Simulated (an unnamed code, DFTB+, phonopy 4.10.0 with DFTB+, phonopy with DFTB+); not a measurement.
# CuS (F-43m): cheap methods against DFT phonons, part 2 of 2

Aim: how near do cheap force models come to DFT for the phonons of CuS (F-43m)?

unnamed code; DFT LDA, scalar-relativistic, plane waves, PAW (first level; the others are named where they enter).

So far, highest frequency (cm⁻¹): step 5 (reference phonons by linear response, LDA) 346; step 7 (from forces to phonons, DFTB+ GFN1-xTB) 402; step 11 (from forces to phonons, DFTB+ GFN1-xTB (own cell)) 300.

### Step 12. Side by side: unnamed-code LDA and DFTB+ GFN1-xTB (own cell)

Modes are paired by rank here, not by symmetry.

Numbers from this step:

```yaml
root_mean_square_difference: 32.32 cm⁻¹
largest_difference: 56.12 cm⁻¹
root_mean_square_difference_on_the_path: 32 cm⁻¹
largest_difference_on_the_path: 56 cm⁻¹
```

The 12 of 21 modes that differ most. Frequencies side by side:

```tsv
q (reciprocal lattice)	mode	unnamed-code LDA (cm⁻¹)	DFTB+ GFN1-xTB (own cell) (cm⁻¹)
0 0 0	4	302.3	271.8
0 0 0	5	302.3	271.8
0 0 0	6	302.3	271.8
0 0 0.3333	4	317.9	268.9
0 0 0.3333	5	320.8	278.7
0 0 0.3333	6	320.8	278.7
0 0.3333 0.3333	4	313.8	267.9
0 0.3333 0.3333	5	318.1	278.1
0 0.3333 0.3333	6	318.1	278.1
0 0.3333 -0.3333	4	315.1	259
0 0.3333 -0.3333	5	325.5	283.1
0 0.3333 -0.3333	6	346.2	299.6
```

Lines: unnamed-code LDA. Phonon branches along the path, in cm⁻¹:

```tsv
point	branch 1	branch 2	branch 3	branch 4	branch 5	branch 6
Γ	0	0	0	302	302	302
halfway	77	77	148	311	311	311
X	82	82	203	317	328	328
halfway	82	90	201	316	328	334
U	83	104	196	315	326	344
K	83	104	196	315	326	344
halfway	54	86	157	307	318	322
Γ	0	0	0	302	302	302
halfway	52	52	140	308	314	314
L	73	73	180	328	328	333
halfway	82	102	186	316	327	343
W	89	106	196	312	338	339
halfway	85	95	199	314	334	334
X	82	82	203	317	328	328
```

The same for DFTB+ GFN1-xTB (own cell):

```tsv
point	branch 1	branch 2	branch 3	branch 4	branch 5	branch 6
Γ	0	0	0	272	272	272
X	92	92	188	267	285	285
U	88	109	178	260	284	298
K	88	109	178	260	284	298
Γ	0	0	0	272	272	272
L	69	69	167	277	282	282
W	100	106	178	256	294	294
X	92	92	188	267	285	285
```

Differences on the mesh leave out the acoustic modes at Γ and count each listed wavevector once.

The largest difference on the solved modes is 56.1 cm⁻¹, 16 % of the first level's highest frequency, between 315 and 259 cm⁻¹ as paired by rank.

### Step 13. The level's own cell, DFTB+ GFN2-xTB

A level has its own equilibrium cell, which is sought here; levels that aren't relaxed below take the first one's cell. Extended tight binding keeps a minimal basis and fitted matrix elements, to save cost against DFT; its parameters were fitted to molecules.

This step: GFN2-xTB tight binding, periodic (DFTB+ 25.1).

File relax.py:

```python
import os
import numpy as np
from ase.io import read, write
from ase.units import Rydberg
from ase.calculators.dftb import Dftb
from ase.constraints import FixSymmetry
from ase.optimize import BFGS
from ase.filters import FrechetCellFilter

def calculator(label):
    return Dftb(label=label, directory=label, kpts={'size': (12, 12, 12), 'gamma': True}, Hamiltonian_='xTB', Hamiltonian_Method='GFN2-xTB', Hamiltonian_SCCTolerance=1e-8, Hamiltonian_MaxSCCIterations=200, Hamiltonian_Filling='Fermi { Temperature [K] = 1160 }', Hamiltonian_Mixer='Broyden { MixingParameter = 0.1 }')

atoms = read('POSCAR')
atoms.set_constraint(FixSymmetry(atoms))
atoms.calc = calculator('relax')
opt = BFGS(FrechetCellFilter(atoms), trajectory='relax.traj')
if not opt.run(fmax=0.002, steps=60):
    raise RuntimeError('relaxation not converged')
print('cell', atoms.cell.cellpar().round(4), 'volume per atom', round(atoms.get_volume() / len(atoms), 4))
atoms.set_constraint()
if not os.environ.get('OMPI_COMM_WORLD_RANK', '0').strip('0'):
    write('POSCAR_relaxed', atoms, format='vasp', direct=True, parallel=False)
```

File POSCAR:

```
Cu S 
 1.0000000000000000
    -2.5339409335844705   -0.0000000000000000    2.5339409335844705
    -0.0000000000000000    2.5339409335844705    2.5339409335844705
    -2.5339409335844705    2.5339409335844705    0.0000000000000000
 Cu  S  
   1   1
Direct
  0.2500000000000000  0.2500000000000000  0.2500000000000000
 -0.0000000000000000  0.0000000000000000  0.0000000000000000
```

Run with:

```console
$ OMP_NUM_THREADS=2 python relax.py
```

The run stopped without converging: “ase.calculators.calculator.CalculationFailed”.

The self-consistent cycle didn't settle within its iterations, so this level gives no phonons.

### Step 14. Displaced cells: too few charge iterations

One setting is spoiled on purpose, to see what the program and the frequencies make of it.

This step: GFN1-xTB tight binding, periodic (DFTB+ 25.1).

File forces.py:

```python
import os
import numpy as np
from ase.io import read, write
from ase.units import Rydberg
from ase.calculators.dftb import Dftb
from glob import glob

def calculator(label):
    return Dftb(label=label, directory=label, kpts={'size': (4, 4, 4), 'gamma': True}, Hamiltonian_='xTB', Hamiltonian_Method='GFN1-xTB', Hamiltonian_SCCTolerance=1e-8, Hamiltonian_MaxSCCIterations=5, Hamiltonian_Filling='Fermi { Temperature [K] = 1160 }', Hamiltonian_Mixer='Broyden { MixingParameter = 0.1 }')

forces = []
for name in sorted(glob('POSCAR-*')):
    atoms = read(name, format='vasp')
    atoms.calc = calculator(name.replace('POSCAR', 'disp'))
    forces.append(atoms.get_forces())
    print(name, 'energy', round(atoms.get_potential_energy(), 6), 'eV  largest force', round(float(abs(forces[-1]).max()), 5), 'eV/A', flush=True)
np.save('forces.npy', np.array(forces))
```

POSCAR is that of step 13.

File displace.py:

```python
import phonopy
from phonopy.interface.calculator import read_crystal_structure, write_supercells_with_displacements
cell, info = read_crystal_structure('POSCAR', interface_mode='vasp')
ph = phonopy.Phonopy(cell, supercell_matrix=[3, 3, 3], primitive_matrix='P')
ph.generate_displacements(distance=0.02)
write_supercells_with_displacements('vasp', ph.supercell, ph.supercells_with_displacements)
ph.save('phonopy_disp.yaml')
print(len(ph.supercells_with_displacements), 'displaced supercells of', len(ph.supercell), 'atoms')
```

Run with:

```console
$ python displace.py
$ OMP_NUM_THREADS=2 python forces.py
```

The run ended with an error: “ase.calculators.calculator.CalculationFailed”.

The fault: too few charge iterations.

### Step 15. All levels side by side

Results are set side by side.

No LO-TO term in any row. Ladder, by row:

```tsv
level	volume (Å³/atom)	highest (cm⁻¹)	mean of the real modes (cm⁻¹)	deepest imaginary point, path included (cm⁻¹; 0: none)	zero-point energy (eV/cell)	CPU time (s)
unnamed-code LDA	16.27	346.2	217.8	0	0.08102	215.1
DFTB+ GFN1-xTB	16.27	401.5	232.8	-21.9	–	–
DFTB+ GFN1-xTB (own cell)	18.99	299.6	192.8	0	0.0717	–
```

The highest mode spans 299.6 to 401.5 cm⁻¹ over the rows.

### Step 16. Outcome

| Quantity | Value |
| --- | --- |
| space group after relaxation | F-43m |
| volume per atom | 16.3 Å³ |
| highest optical zone-centre mode (no LO-TO term) (first level) | 302.3 cm⁻¹ |
| lowest mode on the q mesh (acoustic ones at the zone centre apart) (first level) | 63.7 cm⁻¹ |
| zero-point energy per atom (first level) | 40.5 meV |
| heat capacity at 300 K (first level) | 22.4 J/(mol atoms K) |
| highest frequency, unnamed-code LDA | 346.2 cm⁻¹ |
| highest frequency, DFTB+ GFN1-xTB | 401.5 cm⁻¹ |
| highest frequency, DFTB+ GFN1-xTB (own cell) | 299.6 cm⁻¹ |

In words: In the first level's cell, DFTB+ GFN1-xTB misses unnamed-code LDA by 13 % of its highest frequency (root mean square). Each in its own relaxed cell, DFTB+ GFN1-xTB misses unnamed-code LDA by 9.3 % of its highest frequency (root mean square). With unnamed-code LDA, CuS is stable on the wavevectors solved, and its spectrum reaches 346 cm⁻¹. Where modes are paired by rank, a crossing of modes can hide larger changes than these shares show. No phonons were obtained from DFTB+ GFN2-xTB. On stability, DFTB+ GFN1-xTB disagrees with the reference. Fitted and semiempirical models are trusted only near the systems that they were fitted to. These are harmonic frequencies at zero temperature: anharmonic shifts and linewidths and thermal expansion are left out. In a metal the frequencies hang on the k mesh and the smearing, most of all near Kohn anomalies. The structure comes from a database and need not be the phase that is stable at ambient conditions.

[Host names and launcher messages were left out of these logs when they were recorded.]

[Logs are printed without paths, hosts, clocks, repeated set-up lines and the standing remarks that a program may print on its own settings, such as how far it seeks lower states.]

[Hosts, paths, dates, database ids (printed as entryN), source tags and the programs' standing remarks are cut or masked in the printed files.]
